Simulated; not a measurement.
## The vacancy V_N (site 1) in Si3N4 (P6_3/m) at charge 0

Aim: the structure, spin and electronic states of V_N (site 1) in Si3N4 (P6_3/m) with charge 0. The model is a cell of 126 host atoms with 1 N taken out.

Calculated with an electronic-structure code; plane-wave PAW DFT, PBEsol; relaxation and single points of a defect supercell.

## Step 1: Set-up

The cell holds 125 atoms: 54 Si and 71 N. Its edges and angles: a = 13.008 Å, b = 13.008 Å, c = 8.600 Å, α = 90.0°, β = 90.0°, γ = 120.0°. It derives from Si3N4 (space group P6_3/m). Nearest the centre at fractional (0.576, 0.453, 0.583): Si100 at 1.71 Å, Si59 at 1.71 Å, Si56 at 1.71 Å, N62 at 2.74 Å, N122 at 2.77 Å, N81 at 2.77 Å, N74 at 2.77 Å, N115 at 2.77 Å.

Known beforehand: the electronic dielectric constant, (4.29, 4.29, 4.37), and the static one, (8.29, 8.29, 8.25), from a response run on this crystal (DFPT, PBEsol) at that run's own cell.

The relaxed host is scaled by −1.5 % along all axes; the dielectric constants are those of the unstrained host.

The cell's shortest repeat is 8.6 Å.

Spin is on, and the cell's moment is fixed at 1 μB.

## Step 2: Geometry, PBEsol

Random displacements of about 0.05 Å break the site symmetry at the start, so that the relaxation can reach a distorted minimum if there is one. Forces are taken at one point at (¼, ¼, ¼). The electron count is odd, so at least one spin is unpaired; this run locks the moment at 1 μB.

The input, q0_M1.relax/input.yaml:

```yaml
crystal:
  lattice:
    - [11.26513559, 6.50392907, 0.0]
    - [-11.26513559, 6.50392907, 0.0]
    - [0.0, 0.0, 2.86660194]
  atoms:
    - { symbol: Si, position: [0.01950046, 0.80655545, 0.75] }
    - { symbol: Si, position: [0.3528338, 0.47322211, 0.75] }
    - { symbol: Si, position: [0.68616713, 0.13988878, 0.75] }
    - { symbol: Si, position: [0.21294502, 0.01950046, 0.25] }
    - { symbol: Si, position: [0.54627835, 0.68616713, 0.25] }
    - { symbol: Si, position: [0.87961168, 0.3528338, 0.25] }
    - { symbol: Si, position: [0.13988878, 0.45372165, 0.25] }
    - { symbol: Si, position: [0.47322211, 0.12038832, 0.25] }
    - { symbol: Si, position: [0.80655545, 0.78705498, 0.25] }
    - { symbol: Si, position: [0.19344455, 0.21294502, 0.75] }
    - { symbol: Si, position: [0.52677789, 0.87961168, 0.75] }
    - { symbol: Si, position: [0.86011122, 0.54627835, 0.75] }
    - { symbol: Si, position: [0.12038832, 0.6471662, 0.75] }
    - { symbol: Si, position: [0.45372165, 0.31383287, 0.75] }
    - { symbol: Si, position: [0.78705498, 0.98049954, 0.75] }
    - { symbol: Si, position: [0.31383287, 0.86011122, 0.25] }
    - { symbol: Si, position: [0.6471662, 0.52677789, 0.25] }
    - { symbol: Si, position: [0.98049954, 0.19344455, 0.25] }
    - { symbol: "N", position: [0.0, 0.66666667, 0.75] }
    - { symbol: "N", position: [0.33333333, 0.33333333, 0.75] }
    - { symbol: "N", position: [0.66666667, 0.0, 0.75] }
    - { symbol: "N", position: [0.0, 0.33333333, 0.25] }
    - { symbol: "N", position: [0.33333333, 0.0, 0.25] }
    - { symbol: "N", position: [0.66666667, 0.66666667, 0.25] }
    - { symbol: "N", position: [0.21345843, 0.45653274, 0.75] }
    - { symbol: "N", position: [0.54679176, 0.12319941, 0.75] }
    - { symbol: "N", position: [0.8801251, 0.78986608, 0.75] }
    - { symbol: "N", position: [0.09025902, 0.8801251, 0.25] }
    - { symbol: "N", position: [0.42359235, 0.54679176, 0.25] }
    - { symbol: "N", position: [0.75692569, 0.21345843, 0.25] }
    - { symbol: "N", position: [0.12319941, 0.57640765, 0.25] }
    - { symbol: "N", position: [0.45653274, 0.24307431, 0.25] }
    - { symbol: "N", position: [0.78986608, 0.90974098, 0.25] }
    - { symbol: "N", position: [0.21013392, 0.09025902, 0.75] }
    - { symbol: "N", position: [0.54346726, 0.75692569, 0.75] }
    - { symbol: "N", position: [0.87680059, 0.42359235, 0.75] }
    - { symbol: "N", position: [0.1198749, 0.21013392, 0.25] }
    - { symbol: "N", position: [0.45320824, 0.87680059, 0.25] }
    - { symbol: "N", position: [0.78654157, 0.54346726, 0.25] }
    - { symbol: "N", position: [0.24307431, 0.78654157, 0.75] }
    - { symbol: "N", position: [0.57640765, 0.45320824, 0.75] }
    - { symbol: "N", position: [0.90974098, 0.1198749, 0.75] }
  supercell: [1, 1, 3]
  defects: [{ vacancy: 82 }]
basis:
  ecutwfc: 420
  xc_grid: 2
hamiltonian:
  xc: pbesol
  pseudopotentials: { kind: paw, paw: { folder: soft_1 }, xc_functional: pbe }
kpoints:
  mp_grid: { grid: [1, 1, 1], shift: [0.25, 0.25, 0.25] }
magnetization:
  spin_polarized: true
  initial_magnetization: 1
  spin_locking: { lock_magnetization: hard }
scf:
  occupations: { method: fixed }
  max_iter: 60
output:
  forces: true
  charged_corrections: { epsilon: [4.29, 4.29, 4.37], static_epsilon: [8.29, 8.29, 8.25] }
relax:
  f_tol: 0.02
  max_steps: 80
  random_displacement: { amplitude: 0.05, seed: 2987 }
checkpoint:
  write: "../q0_M1.relax.run"
  compress: false
  write_wavefunctions: true
  write_every: 100000
```

Launch:

```
$ dft run input.yaml --threads 4 --pin off --max-ram 15073MiB --backend cpu --events-out ev --progress --plain --runs-dir out
```

Numbers of over 12 decimals in the logs are rounded to 6 here.

What it wrote:

```text
[... repeated set-up lines and file paths are left out, and long positions are rounded to six places ...]
Engine: dft, aarch64-unknown-linux-gnu
Pseudopotentials: kind: paw
Pseudopotential: Si, paw, valence charge 4, recommended cutoff 420 eV (normal), soft_1/Si.paw
Pseudopotential: N, paw, valence charge 5, recommended cutoff 420 eV (normal), soft_1/N.paw
Functional definition: PBEsol
  exchange = pbesol_x
  correlation = pbesol_c
Crystal: 125 atoms, lattice volume = 1260.175 Å³
Basis set: ecut = 420 eV, 24581 PW (Γ), exchange–correlation on 180×180×120 points (8 copies of the dense FFT grid, shifted against one another)
Bands: 411, of which v1, the nominal top of the filled ones, is band 286 counted from 1 (285 counted from 0)
Symmetry: 1 space group operations
k-points: 1
Non-local potential: Si, projectors of the file, l = 0: 2, l = 1: 2, l = 2: 1
Non-local potential: N, projectors of the file, l = 0: 2, l = 1: 2, l = 2: 1
PAW form: soft (Blöchl's): semilocal exchange-correlation on the pseudo side does not see the compensation charge
PAW frozen core: Si, regenerated for the run's functional, and the local potential with it (the file was generated under x = pbe(κ = 0.804, μ = 0.219515), c = pbe(β = 0.066725))
PAW frozen core: N, regenerated for the run's functional, and the local potential with it (the file was generated under x = pbe(κ = 0.804, μ = 0.219515), c = pbe(β = 0.066725))
PAW one-centre angular grid: Si, 110 points (default); XC on 64 Gauss nodes
PAW one-centre angular grid: N, 110 points (default); XC on 64 Gauss nodes
Initial density: superposition of atomic densities (chi_scale 0.1, normalization cell, long waves kept (reshape's long-wave potential 0.15 eV rms))
Starting moments: Σ|m| = 1 μB on 125 of 125 sites
Initial wavefunctions: pseudopotential atomic-orbital guess
Functional: x = pbesol(κ = 0.804, μ = 0.123457), c = pbesol(β = 0.046)
SCF iter   1: F=—  HF=-60675.282636 eV  |F-HF|=—  |Δ(HF+E_count)|=         —  Δρ=7.85e-2 (↑7.81e-2 ↓7.85e-2)  dr2=3.18e2  dr2_m=1.03e-1  M=1.000 μB ∫|m|=1.021 μB  β_m=0.30  ethr=3.10e-3  ⟨swp⟩=7.0  Hψ=3276  notcnv=0  defer=246
preconditioner: auto → Resta (q_TF=auto, 2.391 Å⁻¹)  ε∞=3.5  [insulator: Δε(μ)=0.302 eV  Ē_g=15.778 eV  n_scr=270 (ndim 8)  ℏωp=25.0 eV  f_vac=0.007  ε∞_Penn≈3.5]
spin=Collinear: Resta preconditioning applied to the charge; magnetization (m = ρ↑ − ρ↓) channel mixes plain (no charge-response kernel on spin).
SCF iter   2: F=—  HF=-60597.204151 eV  |F-HF|=—  |Δ(HF+E_count)|=    7.81e1  Δρ=4.03e-2 (↑4.01e-2 ↓4.03e-2)  dr2=8.23e1  dr2_m=5.20e-2  M=1.000 μB ∫|m|=1.019 μB  β_m=0.44  ethr=3.10e-3  ⟨swp⟩=3.0  Hψ=1421  notcnv=0  defer=247
SCF iter   3: F=—  HF=-60573.174096 eV  |F-HF|=—  |Δ(HF+E_count)|=    2.40e1  Δρ=1.43e-2 (↑1.43e-2 ↓1.42e-2)  dr2=5.26e0  dr2_m=7.86e-3  M=1.000 μB ∫|m|=1.085 μB  β_m=0.70  ethr=3.10e-3  ⟨swp⟩=3.0  Hψ=1286  notcnv=0  defer=247
SCF iter   4: F=—  HF=-60572.202474 eV  |F-HF|=—  |Δ(HF+E_count)|=   9.72e-1  Δρ=1.37e-3 (↑1.37e-3 ↓1.36e-3)  dr2=1.18e-1  dr2_m=2.73e-4  M=1.000 μB ∫|m|=1.153 μB  β_m=0.79  ethr=9.21e-4  ⟨swp⟩=3.0  Hψ=1005  notcnv=0  defer=247
SCF iter   5: F=—  HF=-60572.234202 eV  |F-HF|=—  |Δ(HF+E_count)|=   3.17e-2  Δρ=6.62e-4 (↑6.14e-4 ↓6.62e-4)  dr2=2.28e-2  dr2_m=1.28e-4  M=1.000 μB ∫|m|=1.073 μB  β_m=0.87  ethr=2.07e-5  ⟨swp⟩=3.5  Hψ=1265  notcnv=0  defer=247
SCF iter   6: F=—  HF=-60572.245585 eV  |F-HF|=—  |Δ(HF+E_count)|=   1.14e-2  Δρ=4.27e-4 (↑4.27e-4 ↓4.07e-4)  dr2=9.41e-3  dr2_m=4.74e-5  M=1.000 μB ∫|m|=1.070 μB  β_m=0.79  ethr=3.99e-6  ⟨swp⟩=3.0  Hψ=1134  notcnv=0  defer=247
SCF iter   7: F=—  HF=-60572.246491 eV  |F-HF|=—  |Δ(HF+E_count)|=   9.06e-4  Δρ=8.37e-5 (↑8.37e-5 ↓7.91e-5)  dr2=4.65e-4  dr2_m=3.82e-6  M=1.000 μB ∫|m|=1.070 μB  β_m=0.90  ethr=1.65e-6  ⟨swp⟩=2.0  Hψ=1228  notcnv=0  defer=247
SCF iter   8: F=—  HF=-60572.247217 eV  |F-HF|=—  |Δ(HF+E_count)|=   7.26e-4  Δρ=6.55e-5 (↑6.55e-5 ↓5.48e-5)  dr2=1.99e-4  dr2_m=2.27e-6  M=1.000 μB ∫|m|=1.070 μB  β_m=0.79  ethr=8.14e-8  ⟨swp⟩=2.0  Hψ=1155  notcnv=0  defer=247
SCF iter   9: F=—  HF=-60572.247263 eV  |F-HF|=—  |Δ(HF+E_count)|=   4.55e-5  Δρ=1.62e-5 (↑1.62e-5 ↓1.37e-5)  dr2=1.32e-5  dr2_m=1.39e-7  M=1.000 μB ∫|m|=1.070 μB  β_m=0.80  ethr=3.49e-8  ⟨swp⟩=2.0  Hψ=1107  notcnv=0  defer=247
SCF iter  10: F=-60572.247279 eV  HF=-60572.247279 eV  |F-HF|=7.29e-7  |Δ(HF+E_count)|=   1.58e-5  Δρ=3.75e-6 (↑3.75e-6 ↓3.66e-6)  dr2=7.23e-7  dr2_m=2.16e-9  M=1.000 μB ∫|m|=1.070 μB  ethr=1.75e-9  ⟨swp⟩=4.0  Hψ=1959  notcnv=0
SCF 1 converged in 10 iterations: F = -60572.247279 eV  dr2 = 7.23e-7
  greatest PAW one-centre occupation: 0.803 electrons in one spin orbital (limit 2), on the N atom at site 61 (counted from 0), in its partial waves of l = 0
relax step   1: F+E_penalty+E_count = -60572.24727937 eV  Δ(F+E_penalty+E_count) = +0.000e0 eV  max|allowed force component| = 3.790e0 eV/Å  Δτ_max = 0.0000 Å  (10 SCF iters, dr2 threshold 1.00e-5 eV, accepted)
[... the SCF cycles and remarks between the steps are left out from here to the last step ...]
relax step   2: F+E_penalty+E_count = -60576.04638753 eV  Δ(F+E_penalty+E_count) = -3.799e0 eV  max|allowed force component| = 2.139e0 eV/Å  Δτ_max = 0.0988 Å  (6 SCF iters, dr2 threshold 1.00e-4 eV, accepted)
relax step   3: F+E_penalty+E_count = -60577.99384506 eV  Δ(F+E_penalty+E_count) = -1.947e0 eV  max|allowed force component| = 2.228e0 eV/Å  Δτ_max = 0.1494 Å  (6 SCF iters, dr2 threshold 1.00e-4 eV, accepted)
relax step   4: F+E_penalty+E_count = -60578.45602221 eV  Δ(F+E_penalty+E_count) = -4.622e-1 eV  max|allowed force component| = 7.649e-1 eV/Å  Δτ_max = 0.1893 Å  (6 SCF iters, dr2 threshold 1.00e-4 eV, accepted)
relax step   5: F+E_penalty+E_count = -60578.09710980 eV  Δ(F+E_penalty+E_count) = +3.589e-1 eV  max|allowed force component| = 2.028e0 eV/Å  Δτ_max = 0.2000 Å  (6 SCF iters, dr2 threshold 6.89e-5 eV, rejected (line search))
relax step   6: F+E_penalty+E_count = -60578.53140274 eV  Δ(F+E_penalty+E_count) = -7.538e-2 eV  max|allowed force component| = 5.410e-1 eV/Å  Δτ_max = 0.0648 Å  (9 SCF iters, accepted)
relax step   7: F+E_penalty+E_count = -60578.55295930 eV  Δ(F+E_penalty+E_count) = -2.156e-2 eV  max|allowed force component| = 5.308e-1 eV/Å  Δτ_max = 0.0766 Å  (6 SCF iters, dr2 threshold 3.45e-5 eV, accepted)
relax step   8: F+E_penalty+E_count = -60578.57207980 eV  Δ(F+E_penalty+E_count) = -1.912e-2 eV  max|allowed force component| = 1.707e-1 eV/Å  Δτ_max = 0.0368 Å  (5 SCF iters, dr2 threshold 1.00e-4 eV, accepted)
relax step   9: F+E_penalty+E_count = -60578.53454313 eV  Δ(F+E_penalty+E_count) = +3.754e-2 eV  max|allowed force component| = 7.084e-1 eV/Å  Δτ_max = 0.1222 Å  (7 SCF iters, dr2 threshold 3.02e-6 eV, rejected (line search))
relax step  10: F+E_penalty+E_count = -60578.57664796 eV  Δ(F+E_penalty+E_count) = -4.568e-3 eV  max|allowed force component| = 8.831e-2 eV/Å  Δτ_max = 0.0596 Å  (8 SCF iters, accepted)
relax step  11: F+E_penalty+E_count = -60578.57879553 eV  Δ(F+E_penalty+E_count) = -2.148e-3 eV  max|allowed force component| = 4.215e-2 eV/Å  Δτ_max = 0.0188 Å  (6 SCF iters, dr2 threshold 8.07e-7 eV, accepted)
relax step  12: F+E_penalty+E_count = -60578.57857398 eV  Δ(F+E_penalty+E_count) = +2.216e-4 eV  max|allowed force component| = 5.150e-2 eV/Å  Δτ_max = 0.0112 Å  (6 SCF iters, dr2 threshold 4.05e-7 eV, rejected (line search))
SCF iter   1: F=—  HF=-60578.580075 eV  |F-HF|=—  |Δ(HF+E_count)|=         —  Δρ=2.10e-4 (↑2.10e-4 ↓1.76e-4)  dr2=1.52e-3  dr2_m=3.87e-5  M=1.000 μB ∫|m|=1.064 μB  β_m=0.30  ethr=2.77e-6  ⟨swp⟩=6.0  Hψ=1579  notcnv=0  defer=247
SCF iter   2: F=—  HF=-60578.579838 eV  |F-HF|=—  |Δ(HF+E_count)|=   2.37e-4  Δρ=1.49e-4 (↑1.49e-4 ↓1.25e-4)  dr2=7.16e-4  dr2_m=2.02e-5  M=1.000 μB ∫|m|=1.064 μB  β_m=0.62  ethr=2.66e-7  ⟨swp⟩=1.5  Hψ=839  notcnv=0  defer=247
SCF iter   3: F=—  HF=-60578.579668 eV  |F-HF|=—  |Δ(HF+E_count)|=   1.69e-4  Δρ=2.80e-5 (↑2.80e-5 ↓2.39e-5)  dr2=2.43e-5  dr2_m=6.44e-7  M=1.000 μB ∫|m|=1.064 μB  β_m=0.60  ethr=1.25e-7  ⟨swp⟩=2.0  Hψ=1013  notcnv=0  defer=241
SCF iter   4: F=—  HF=-60578.579171 eV  |F-HF|=—  |Δ(HF+E_count)|=   4.97e-4  Δρ=9.26e-6 (↑9.26e-6 ↓7.96e-6)  dr2=2.37e-6  dr2_m=7.88e-8  M=1.000 μB ∫|m|=1.064 μB  β_m=0.76  ethr=4.25e-9  ⟨swp⟩=2.0  Hψ=1112  notcnv=0  defer=240
SCF iter   5: F=—  HF=-60578.579171 eV  |F-HF|=—  |Δ(HF+E_count)|=   2.04e-7  Δρ=1.95e-6 (↑1.95e-6 ↓1.92e-6)  dr2=1.74e-7  dr2_m=3.17e-9  M=1.000 μB ∫|m|=1.064 μB  β_m=0.75  ethr=4.14e-10  ⟨swp⟩=2.0  Hψ=1049  notcnv=0  defer=240
SCF iter   6: F=-60578.579171 eV  HF=-60578.579171 eV  |F-HF|=3.94e-9  |Δ(HF+E_count)|=   1.87e-8  Δρ=7.13e-7 (↑7.13e-7 ↓6.89e-7)  dr2=2.31e-8  dr2_m=2.06e-10  M=1.000 μB ∫|m|=1.064 μB  ethr=1.75e-11  ⟨swp⟩=4.0  Hψ=2106  notcnv=0
SCF 13 converged in 6 iterations: F = -60578.579171 eV  dr2 = 2.31e-8
relax step  13: F+E_penalty+E_count = -60578.57917146 eV  Δ(F+E_penalty+E_count) = -3.759e-4 eV  max|allowed force component| = 1.136e-2 eV/Å  Δτ_max = 0.0054 Å  (6 SCF iters, accepted)
NSCF: frozen V_eff on 1 k-points
the band table was solved once a step of the walk had ended and its energy, with any forces and stress, was formed, with the checks that follow a solve (4286 applications of the Hamiltonian). They found nothing against the state; [...]
SCF converged after 6 iterations
Stability checked in part: among states of this total moment the steps that led to this state did not find it unstable. No probe was made; neither looks for a lower state of another moment (fixed_total_moment; see scf.lower_state_search)
Magnetization: 1.0000 μB (286.0000 up, 285.0000 down)
Absolute magnetization: 1.0656 μB (∫|ρ↑−ρ↓|, with the PAW one-centre terms)
Spin contamination: 0.0027 ħ² per cell (⟨S²⟩ above its minimum at these occupations)
Per-site moments (μB) at R_I (Å): [(-4.3231614971328325e-6, 0.706645), (4.297218343371627e-5, 0.704168), (7.119245328851602e-5, 0.705162), [... 122 left out ...]
Free energy (F): -60578.579171 eV
Harris-Foulkes:  -60578.579171 eV  (|F-HF|=3.94e-9)
Internal energy: -60578.579171 eV  (E = F + TS)
E sigma→0 (E₀):  -60578.579171 eV
Fermi energy:    10.122318 (↑ 10.122318, ↓ 8.379626) eV
--- Per-component energies (eV) ---
  E_band       = 707.626801
  E_kinetic    = 11953.324238
  E_local      = -17892.712713  (includes V_loc(G=0)·N_el)
  E_nonlocal   = 3670.690607
  E_hartree    = 6340.260711
  E_xc         = -7356.421052
  E_vxc        = -8109.083189  (∫ρ·V_xc dr)
  E_paw        = -35688.206692  (= ΣΔE_a)
  E_vpaw       = -1595.180127  (= ΣTr[D̂ρ^β])
  E_aug_tail   = 0.065826  (compensation charges beyond the density's cutoff)
  E_ewald      = -21609.279389
  E_core_change = 3.699294  (= ΣΔE_core)
  E_smearing   = -0.000000  (= −TS)
  E_closure    = 0.000000  (closes the sum)
  Σ components = -60578.579171   (vs F -60578.579171, Δ=0.00e0)
--- Forces (eV/Å), atoms counted from 1 ---
  atom   1  Si    -0.00269185    -0.00040775     0.00039634
  atom   2  Si     0.00226807    -0.00170270     0.00091241
  [... 53 atoms left out ...]
  atom  56  Si    -0.00258794    -0.00829718     0.00301490
  [... 2 atoms left out ...]
  atom  59  Si    -0.00218115     0.00799863    -0.00158663
  [... 2 atoms left out ...]
  atom  62  N      0.00181990    -0.00198452    -0.00051366
  [... 3 atoms left out ...]
  atom  66  N      0.00216175     0.00116626    -0.00111771
  [... 7 atoms left out ...]
  atom  74  N      0.00529160    -0.00329294     0.00311786
  [... 6 atoms left out ...]
  atom  81  N     -0.00108568     0.00220776     0.00009493
  [... 18 atoms left out ...]
  atom 100  Si     0.00227585     0.00131049    -0.00047666
  [... 6 atoms left out ...]
  atom 107  N     -0.00186095    -0.00434134     0.00019396
  [... 7 atoms left out ...]
  atom 115  N      0.00119422     0.00003464    -0.00022520
  [... 6 atoms left out ...]
  atom 122  N      0.00074017     0.00065031    -0.00233095
  [... 3 atoms left out ...]
  max |Σ_I F_I| component: 2.42e-5 eV/Å
--- Band table (eV) ---
  k-point 0 ↑: bands = ["-9.6308", "-9.4728", "-9.4203", "-8.9698", [... 403 left out ...] "17.9347", "17.9624", "17.9841", "17.9961"]
  k-point 0 ↓: bands = ["-9.6269", "-9.4715", "-9.4116", "-8.9657", [... 403 left out ...] "17.9429", "17.9725", "17.9957", "18.0064"]
--- Relaxed structure (13 steps of the walk, 10 accepted, 0 SCFs on fresh bases) ---
  F+E_penalty+E_count = -60578.57917146 eV   max|allowed force component| = 1.136e-2 eV/Å
  atoms:
    - { symbol: Si, position: [0.019415, 0.806047, 0.251936] }
    - { symbol: Si, position: [0.354728, 0.473496, 0.248789] }
    [... 53 atoms left out ...]
    - { symbol: Si, position: [0.468975, 0.328883, 0.565494] }
    [... 2 atoms left out ...]
    - { symbol: Si, position: [0.629371, 0.509877, 0.426107] }
    [... 2 atoms left out ...]
    - { symbol: N, position: [0.341563, 0.338936, 0.580597] }
    [... 3 atoms left out ...]
    - { symbol: N, position: [0.660698, 0.657198, 0.425379] }
    [... 7 atoms left out ...]
    - { symbol: N, position: [0.456712, 0.240228, 0.408369] }
    [... 6 atoms left out ...]
    - { symbol: N, position: [0.774976, 0.533564, 0.422752] }
    [... 18 atoms left out ...]
    - { symbol: Si, position: [0.644671, 0.527689, 0.749838] }
    [... 6 atoms left out ...]
    - { symbol: N, position: [0.667169, 0.669238, 0.755488] }
    [... 7 atoms left out ...]
    - { symbol: N, position: [0.471653, 0.255859, 0.735757] }
    [... 6 atoms left out ...]
    - { symbol: N, position: [0.783992, 0.541819, 0.751843] }
    [... 3 atoms left out ...]
```

It took 8.9 min on 4 threads of Arm Neoverse V2, shared host; peak memory 5.3 GiB; 35 min of CPU time.

Relaxation path:

```csv
step,energy less that of the first step (eV),largest force component (eV/Å)
1,0.0000,3.7903
2,-3.7991,2.1391
3,-5.7466,2.2282
4,-6.2087,0.7649
5,-5.8498,2.0277
6,-6.2841,0.5410
7,-6.3057,0.5308
8,-6.3248,0.1707
9,-6.2873,0.7084
10,-6.3294,0.0883
11,-6.3315,0.0421
12,-6.3313,0.0515
13,-6.3319,0.0114
```

Relaxation steps 5, 9, 12 were tried and not accepted.

The atoms that moved most (Å, from the sites as typed, ahead of the random displacement, the mean shift of all atoms taken out):

```csv
atom,dx,dy,dz,length
Si56,0.001,0.197,-0.149,0.247
Si59,-0.011,-0.226,0.086,0.242
N115,0.025,0.181,-0.118,0.218
N81,-0.020,-0.140,0.057,0.152
N66,0.039,-0.101,0.079,0.134
Si51,0.046,-0.082,0.029,0.099
N62,0.029,0.090,-0.019,0.096
N32,0.016,-0.023,-0.078,0.083
```

The largest force component ends at 0.0114 eV/Å, within the tolerance of 0.02 eV/Å. The energy fell by 6.33 eV, counted from the randomly displaced start.

Neighbours of the ideal centre at the end:

```csv
atom,distance (Å)
Si56,1.527
Si59,1.529
Si100,1.708
N115,2.582
N81,2.640
N62,2.646
N66,2.679
N122,2.758
```

Among the atoms that came to bonding distance: Si59–Si56 2.53 Å (from 3.01).

(Part 1 of 2 ends here.)

[Logs are printed without paths, hosts, clocks, repeated set-up lines and the standing remarks that a program may print on its own settings, such as how far it seeks lower states.]

[Hosts, paths, dates, database ids (printed as entryN), source tags and the programs' standing remarks are cut or masked in the printed files.]

[A defect's name tells the site on which it was built; relaxed atoms can leave that site.]

[For some hosts the program warned that the k-mesh of the response run may be too coarse for force constants and the static dielectric constant; such warnings are not shown here.]
